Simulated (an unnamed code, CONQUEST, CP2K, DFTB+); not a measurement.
# Rb2S3 (Cmc2_1) (80 atoms) in CP2K

Wanted: CP2K inputs and outputs for Rb2S3 (Cmc2_1) (80 atoms), checked against a plane-wave reference.

Method: the method is named at each step, in CP2K 2026.2.

### Step 1. The starting structure

The cell holds 80 atoms: 32 Rb and 48 S. Cell: a = 15.026 Å, b = 10.375 Å, c = 15.538 Å, α = 90.0°, β = 90.0°, γ = 90.0°. It derives from Rb2S3 (Cmc2_1), repeated 2×1×2. Rb2S3, space group Cmc2_1, structure from the Crystallography Open Database, 2 x 1 x 2 conventional cells; every coordinate displaced by a Gaussian of 0.06 Å. Then every atom was moved at random, 0.03 Å r.m.s. a Cartesian component.

The yardstick, on the same geometry:

```
method                                           : Kohn-Sham DFT, PBE, PAW, plane waves (unnamed code); cutoff 420 eV, Γ point, fermi-dirac smearing of 0.05 eV; PAW set soft_2
r.m.s. force component                           : 0.7484 eV/Å
longest force                                    : 6.631 eV/Å
pressure                                         : 1.256 GPa
gap (highest filled to lowest empty level) : 1.134 eV
SCF cycles                                       : 8
time                                             : 26 s on 4 threads of Intel Xeon Platinum 8259CL at 2.50GHz (Skylake/Cascade Lake), shared host
CPU time                                         : 84 s
```

### Step 2. PBE, DZVP-MOLOPT-SR, 600/60 Ry, diagonalisation

Method: Kohn-Sham DFT, PBE, GTH-PBE pseudopotentials, Gaussian and plane waves, DZVP-MOLOPT-SR-GTH, diagonalisation.

Input file input.inp:

```
&GLOBAL
  PROJECT cell
  RUN_TYPE ENERGY_FORCE
  PRINT_LEVEL LOW
&END GLOBAL
&FORCE_EVAL
  METHOD QS
  STRESS_TENSOR ANALYTICAL
  &DFT
    BASIS_SET_FILE_NAME BASIS_MOLOPT
    POTENTIAL_FILE_NAME GTH_POTENTIALS
    &MGRID
      CUTOFF 600
      REL_CUTOFF 60
      NGRIDS 5
    &END MGRID
    &QS
      EPS_DEFAULT 1.0E-12
    &END QS
    &SCF
      SCF_GUESS ATOMIC
      EPS_SCF 1.0E-06
      MAX_SCF 200
      ADDED_MOS 48
      &DIAGONALIZATION
        ALGORITHM STANDARD
      &END DIAGONALIZATION
      &SMEAR ON
        METHOD FERMI_DIRAC
        ELECTRONIC_TEMPERATURE [K] 580
      &END SMEAR
      &MIXING
        METHOD BROYDEN_MIXING
        ALPHA 0.15
        NBROYDEN 8
      &END MIXING
      &PRINT
        &RESTART OFF
        &END RESTART
      &END PRINT
    &END SCF
    &XC
      &XC_FUNCTIONAL PBE
      &END XC_FUNCTIONAL
    &END XC
    &PRINT
      &MULLIKEN ON
      &END MULLIKEN
      &HIRSHFELD ON
        SHAPE_FUNCTION DENSITY
      &END HIRSHFELD
      &MO ON
        EIGENVALUES T
        OCCUPATION_NUMBERS T
        MO_INDEX_RANGE 277 300
        &EACH
          QS_SCF 0
        &END EACH
        ADD_LAST NUMERIC
      &END MO
    &END PRINT
  &END DFT
  &SUBSYS
    &CELL
      A 15.02600 0.00000 0.00000
      B 0.00000 10.37500 0.00000
      C 0.00000 0.00000 15.53800
    &END CELL
    &COORD
      SCALED
      Rb 0.25538 0.92938 0.16057
      Rb 0.25204 0.08304 0.41337
      Rb 0.00312 0.43391 0.15912
      Rb 0.00179 0.56563 0.40477
      Rb 0.25415 0.40375 0.01709
      Rb 0.24884 0.61465 0.26958
      Rb 0.99970 0.90306 0.02604
      Rb 0.99548 0.09188 0.27048
      S 0.11247 0.15120 0.07335
      S 0.38660 0.85332 0.32922
      S 0.10542 0.83361 0.31637
      S 0.39152 0.15480 0.07245
      S 0.36071 0.65379 0.07827
      S 0.14718 0.33854 0.33220
      S 0.36932 0.35474 0.32423
      S 0.13642 0.66296 0.06928
      S 0.25663 0.71279 0.00047
      S 0.25196 0.29533 0.24425
      S 0.00883 0.20101 0.00048
      S 0.01378 0.78876 0.24559
      Rb 0.25174 0.92984 0.65400
      Rb 0.25202 0.06823 0.91410
      Rb 0.99939 0.41593 0.66209
      Rb 0.98840 0.56453 0.91345
      Rb 0.25305 0.38869 0.52510
      Rb 0.24779 0.59489 0.77606
      Rb 0.00148 0.89525 0.52640
      Rb 0.00899 0.10724 0.77286
      S 0.11252 0.15288 0.57509
      S 0.38884 0.85034 0.82130
      S 0.11015 0.83392 0.82984
      S 0.37975 0.17393 0.56841
      S 0.36003 0.66304 0.57400
      S 0.14187 0.34135 0.82384
      S 0.36121 0.33842 0.82445
      S 0.13012 0.67556 0.57803
      S 0.24678 0.71042 0.49773
      S 0.25004 0.30233 0.74398
      S 0.99920 0.20609 0.50263
      S 0.99969 0.79659 0.74005
      Rb 0.75082 0.93406 0.15897
      Rb 0.75262 0.06356 0.41475
      Rb 0.50168 0.42841 0.15343
      Rb 0.49956 0.56678 0.40916
      Rb 0.75209 0.39013 0.02124
      Rb 0.75852 0.61557 0.26171
      Rb 0.50184 0.89130 0.02179
      Rb 0.49693 0.10809 0.27040
      S 0.60717 0.17241 0.07021
      S 0.89095 0.83557 0.32605
      S 0.60962 0.85093 0.32471
      S 0.88742 0.16116 0.07805
      S 0.85520 0.66824 0.06782
      S 0.63623 0.33175 0.32954
      S 0.86321 0.33903 0.33151
      S 0.63877 0.65987 0.08580
[... 20 atom lines left out ...]
      S 0.74528 0.70234 0.50975
      S 0.75711 0.29664 0.74707
      S 0.49795 0.21385 0.49676
      S 0.50478 0.79327 0.75255
    &END COORD
    &KIND Rb
      BASIS_SET DZVP-MOLOPT-SR-GTH-q9
      POTENTIAL GTH-PBE-q9
    &END KIND
    &KIND S
      BASIS_SET DZVP-MOLOPT-SR-GTH-q6
      POTENTIAL GTH-PBE-q6
    &END KIND
  &END SUBSYS
  &PRINT
    &FORCES ON
    &END FORCES
    &STRESS_TENSOR ON
    &END STRESS_TENSOR
  &END PRINT
&END FORCE_EVAL
```

The run is started by

```
$ OMP_NUM_THREADS=2 cp2k.psmp -i input.inp > output.txt
```

Numbers of over 12 decimals in the logs are rounded to 6 here.

Output:

```text
CP2K| version string:                                       CP2K version 2026.2
 CP2K| Input file name                                                 input.inp
 GLOBAL| Basis set file name                                        BASIS_MOLOPT
 GLOBAL| Potential file name                                      GTH_POTENTIALS
 GLOBAL| Run type                                                   ENERGY_FORCE
 GLOBAL| Total number of message passing processes                             1
 GLOBAL| Number of threads for this process                                    2
 TOTAL NUMBERS AND MAXIMUM NUMBERS
  Total number of            - Atomic kinds:                                   2
                             - Atoms:                                         80
                             - Shell sets:                                    80
                             - Shells:                                       432
                             - Primitive Cartesian functions:                416
                             - Cartesian basis functions:                   1152
                             - Spherical basis functions:                   1072
  Maximum angular momentum of- Orbital basis functions:                        2
                             - Local part of the GTH pseudopotential:          2
                             - Non-local part of the GTH pseudopotential:      3
 SCF PARAMETERS         Density guess:                                    ATOMIC
                        max_scf:                                             200
                        eps_scf:                                        1.00E-06
                        added MOs                                        48    0
                        Mixing method:                            BROYDEN_MIXING
                                                charge density mixing in g-space
                        Smear method:                                FERMI_DIRAC
                        Electronic temperature [K]:                        580.0
                        Electronic temperature [a.u.]:                  1.84E-03
                        Accuracy threshold:                             1.00E-10
 Extrapolation method: initial_guess
 Number of electrons:                                                        576
 Number of occupied orbitals:                                                288
 Number of molecular orbitals:                                               336
 Number of orbital functions:                                               1072
 Number of independent orbital functions:                                   1072
 SCF WAVEFUNCTION OPTIMIZATION
  Step     Update method      Convergence         Total energy    Change
     1 NoMix/Diag. 0.15E+00     0.91486007     -1266.5875009954 -1.27E+03
     2 Broy./Diag. 0.15E+00     0.04261250     -1255.1631890484  1.14E+01
     3 Broy./Diag. 0.15E+00     0.11867047     -1259.8371634968 -4.67E+00
     4 Broy./Diag. 0.15E+00     0.03366881     -1263.9589867181 -4.12E+00
[...]
19 Broy./Diag. 0.15E+00     0.00000261     -1263.5127180570 -1.40E-06
    20 Broy./Diag. 0.15E+00     0.00000046     -1263.5127139064  4.15E-06
  *** SCF run converged in    20 steps ***
  Electronic density on regular grids:       -576.0000000000        0.0000000000
  Core density on regular grids:              575.9999999993       -0.0000000007
  Total charge density on r-space grids:       -0.0000000006
  Total charge density g-space grids:          -0.0000000006
  Overlap energy of the core charge distribution:               8.23679e-08
  Self energy of the core charge distribution:              -2652.842450
  Core Hamiltonian energy:                                    594.775638
  Hartree energy:                                            1024.291947
  Exchange-correlation energy:                               -229.737845
  Electronic entropic energy:                                  -3.00987e-06
  Fermi energy:                                                 0.147594
  Total energy:                                             -1263.512714
  Total energy (extrapolated to T->0):                      -1263.512712
 MO| EIGENVALUES AND OCCUPATION NUMBERS
 MO|
 MO|  Index      Eigenvalue [a.u.]        Eigenvalue [eV]             Occupation
 MO|    277               0.115191               3.134499               2.000000
 MO|    278               0.115567               3.144747               2.000000
 MO|    279               0.115957               3.155360               2.000000
[...]
MO|    299               0.204726               5.570880               0.000000
 MO|    300               0.208258               5.666995               0.000000
 MO| Sum:                                                             576.000000
 MO| E(Fermi):            0.147594 a.u.          4.016227 eV
 !-----------------------------------------------------------------------------!
                     Mulliken Population Analysis
 #  Atom  Element  Kind  Atomic population                           Net charge
       1     Rb       1          8.622263                              0.377737
       2     Rb       1          8.624103                              0.375897
       3     Rb       1          8.572709                              0.427291
[...]
79     S        2          6.014283                             -0.014283
      80     S        2          6.026821                             -0.026821
 # Total charge                            576.000000                  0.000000
 !-----------------------------------------------------------------------------!
 !-----------------------------------------------------------------------------!
                           Hirshfeld Charges
  #Atom  Element  Kind  Ref Charge     Population                    Net charge
      1       Rb     1       9.000          8.728                         0.272
      2       Rb     1       9.000          8.746                         0.254
      3       Rb     1       9.000          8.715                         0.285
[...]
79       S      2       6.000          5.990                         0.010
     80       S      2       6.000          6.003                        -0.003
  Total Charge                                                            0.001
 !-----------------------------------------------------------------------------!
 ENERGY| Total FORCE_EVAL ( QS ) energy [hartree]          -1263.512705
 FORCES| Atomic forces [hartree/bohr]
 FORCES|   Atom     x               y               z               |f|
 FORCES|      1 -5.46778223E-04  6.77131696E-04 -1.49782495E-03   1.73232600E-03
 FORCES|      2 -9.99434440E-04 -3.16052208E-03 -6.23092629E-03   7.05777667E-03
 FORCES|      3 -1.87652701E-04 -3.20337934E-03  1.43193856E-03   3.51387261E-03
[...]
FORCES|     79  2.25635589E-03 -7.85390356E-03  8.52716263E-03   1.18104803E-02
 FORCES|     80 -1.03399771E-02 -1.18633555E-03 -5.63823427E-03   1.18369001E-02
 FORCES| Sum    -8.44052846E-05  7.33669644E-05  1.07123118E-04
 FORCES| Total atomic force                                       1.54862280E-04
 STRESS| Analytical stress tensor [bar]
 STRESS|                        x                   y                   z
 STRESS|      x        1.68694377125E+04   1.10672431237E+03   5.86173170690E+03
 STRESS|      y        1.10672431237E+03   1.43246815665E+04   1.63194762987E+01
 STRESS|      z        5.86173170690E+03   1.63194762987E+01   8.68191721271E+03
 STRESS| 1/3 Trace                                             1.32920121639E+04
```

Banners, paths, timers and routine set-up lines are dropped from the logs unmarked, and long logs keep their key lines alone; longer cuts are marked.

Against the reference:

* r.m.s. force component: 0.762 eV/Å
* r.m.s. difference of force components: 23.72 meV/Å
* longest difference of force vectors: 160 meV/Å
* force difference over r.m.s. force: 3.169 %
* slope of forces against the reference's: 1.018
* correlation of force components: 0.9997
* gap (highest filled to lowest empty level): 1.064 eV
* gap difference: -0.0696 eV
* pressure: 1.329 GPa
* pressure difference: 0.0729 GPa

Length of the force difference by element (eV/Å):

```csv
element,atoms,mean,most
Rb,32,0.026,0.077
S,48,0.038,0.16
```

Levels nearest the highest filled one (eV from it): -0.33, -0.32, -0.31, -0.29, -0.28, -0.26, -0.21, -0.17, -0.10, -0.08, -0.02, 0.00, 1.06, 1.34, 1.62, 1.68, 1.70, 1.83, 1.84, 1.86, 2.09, 2.10, 2.10, 2.20.

A closer look about S77, which has 4 bonded neighbours where the commonest count for S is 7: 10 atoms, nearest first, numbered in the order of the input, with positions taken from that point.

```csv
atom,x,y,z,distance (Å),bonds,Hirshfeld charge (e),Fx,Fy,Fz (eV/Å)
S77,0.00,0.00,0.00,0.00,4,-0.01,0.82,0.69,-1.49
S76,-1.62,-0.49,1.08,2.01,7,-0.23,-0.94,-0.32,0.98
S73,1.78,-0.38,0.98,2.07,7,-0.23,0.15,-0.30,0.58
Rb65,0.06,-3.19,0.21,3.20,8,0.21,0.05,-0.07,-0.12
Rb61,0.05,2.39,2.33,3.34,7,0.27,0.08,-0.03,0.01
S51,-2.04,1.54,-2.88,3.85,7,-0.24,0.36,-0.10,0.34
S50,2.19,1.38,-2.85,3.85,7,-0.28,0.47,-0.24,-0.51
Rb46,0.20,-0.90,-3.85,3.96,7,0.21,-0.21,-0.29,0.29
Rb42,0.11,3.75,-1.48,4.03,7,0.26,-0.01,0.09,-0.18
Rb67,-3.62,1.93,0.18,4.11,8,0.22,-0.13,0.23,-0.05
```

Forces lie 3.2 % from the reference's.

### Step 3. PBE, DZVP-MOLOPT-SR, 210/60 Ry, diagonalisation

Method: Kohn-Sham DFT, PBE, GTH-PBE pseudopotentials, Gaussian and plane waves, DZVP-MOLOPT-SR-GTH, diagonalisation.

Changes to input.inp since step 2:

```diff
@@ -12,5 +12,4 @@
     &MGRID
-      CUTOFF 600
+      CUTOFF 210
       REL_CUTOFF 60
-      NGRIDS 5
     &END MGRID
@@ -69,4 +68,27 @@
     &COORD
-      SCALED
-[... 80 atom lines left out: the same atoms as in the first run ...]
+      Rb 3.83734 9.64232 2.49494
+      Rb 3.78715 0.86154 6.42294
+      Rb 0.04688 4.50182 2.47241
+      Rb 0.02690 5.86841 6.28932
+      Rb 3.81886 4.18891 0.26554
+      Rb 3.73907 6.37699 4.18873
+      Rb 15.02149 9.36925 0.40461
+      Rb 14.95808 0.95326 4.20272
+      S 1.68997 1.56870 1.13971
+      S 5.80905 8.85319 5.11542
+      S 1.58404 8.64870 4.91576
+      S 5.88298 1.60605 1.12573
+      S 5.42003 6.78307 1.21616
+      S 2.21153 3.51235 5.16172
+      S 5.54940 3.68043 5.03789
+      S 2.04985 6.87821 1.07647
+      S 3.85612 7.39520 0.00730
+      S 3.78595 3.06405 3.79516
+      S 0.13268 2.08548 0.00746
+      S 0.20706 8.18338 3.81598
+[... 56 atom lines left out ...]
+      S 11.19858 7.28678 7.92050
+      S 11.37633 3.07764 11.60797
+      S 7.48220 2.21869 7.71866
+      S 7.58482 8.23018 11.69312
     &END COORD
```

Output:

```text
CP2K| version string:                                       CP2K version 2026.2
 CP2K| Input file name                                                 input.inp
 GLOBAL| Basis set file name                                        BASIS_MOLOPT
 GLOBAL| Potential file name                                      GTH_POTENTIALS
 GLOBAL| Run type                                                   ENERGY_FORCE
 GLOBAL| Total number of message passing processes                             1
 GLOBAL| Number of threads for this process                                    2
 TOTAL NUMBERS AND MAXIMUM NUMBERS
  Total number of            - Atomic kinds:                                   2
                             - Atoms:                                         80
[... lines left out ...]
                        Smear method:                                FERMI_DIRAC
[... lines left out ...]
 Number of electrons:                                                        576
[... lines left out ...]
  Step     Update method    Convergence         Total energy    Change
[... lines left out ...]
  *** SCF run converged in    20 steps ***
[... lines left out ...]
  Fermi energy:                                                 0.147596
  Total energy:                                             -1263.513415
  Total energy (extrapolated to T->0):                      -1263.513414
[... lines left out ...]
 MO| E(Fermi):            0.147596 a.u.          4.016304 eV
[... lines left out ...]
 !-----------------------------------------------------------------------------!
 !-----------------------------------------------------------------------------!
                           Hirshfeld Charges
  #Atom  Element  Kind  Ref Charge     Population                    Net charge
      1       Rb     1       9.000          8.728                         0.272
      2       Rb     1       9.000          8.746                         0.254
      3       Rb     1       9.000          8.715                         0.285
[...]
79       S      2       6.000          5.990                         0.010
     80       S      2       6.000          6.003                        -0.003
  Total Charge                                                            0.001
 !-----------------------------------------------------------------------------!
 ENERGY| Total FORCE_EVAL ( QS ) energy [hartree]          -1263.513406
 FORCES| Atomic forces [hartree/bohr]
 FORCES|   Atom     x               y               z               |f|
 FORCES|      1 -6.14703210E-04  5.63051233E-04 -1.27575648E-03   1.52395581E-03
 FORCES|      2 -1.02812917E-03 -3.14909705E-03 -5.90669007E-03   6.77221156E-03
 FORCES|      3 -2.97531057E-04 -3.12832522E-03  1.39678582E-03   3.43888849E-03
[...]
FORCES|     79  2.26774435E-03 -7.85703769E-03  8.53375314E-03   1.18195029E-02
 FORCES|     80 -1.03300930E-02 -1.18341639E-03 -5.63625554E-03   1.18270314E-02
 FORCES| Sum    -1.98526392E-03 -7.78687759E-04 -1.18341822E-05
 FORCES| Total atomic force                                       2.13254953E-03
 STRESS| Analytical stress tensor [bar]
 STRESS|                        x                   y                   z
 STRESS|      x        1.69344183560E+04   1.10657210978E+03   5.86050505198E+03
 STRESS|      y        1.10657210978E+03   1.43587636372E+04   1.69092938127E+01
 STRESS|      z        5.86050505198E+03   1.69092938127E+01   8.73386670341E+03
 STRESS| 1/3 Trace                                             1.33423495655E+04
```

Numbers from this run, and their distance from the reference:

* r.m.s. force component: 0.762 eV/Å
* r.m.s. difference of force components: 24.12 meV/Å
* longest difference of force vectors: 160.4 meV/Å
* force difference over r.m.s. force: 3.224 %
* slope of forces against the reference's: 1.018
* correlation of force components: 0.9997
* gap (highest filled to lowest empty level): 1.064 eV
* gap difference: -0.0696 eV
* pressure: 1.334 GPa
* pressure difference: 0.0779 GPa
* energy less the same-level run's: -0.2385 meV/atom
* r.m.s. force difference from the same-level run: 5.435 meV/Å

This is a coarse setting, run to see what it loses.

Against the first run (3.2 %), the force difference from the reference is 3.2 %: the change moves forces by 5.4 meV/Å r.m.s., so most of the difference comes from elsewhere.

[end of part 1 of 2]

[Also dropped from logs without a mark: logging warnings of Python, and SIESTA's first energy breakdown and zero terms.]

[Logs are printed without paths, hosts, clocks, repeated set-up lines and the standing remarks that a program may print on its own settings, such as how far it seeks lower states.]

[Hosts, paths, dates, database ids (printed as entryN), source tags and the programs' standing remarks are cut or masked in the printed files.]
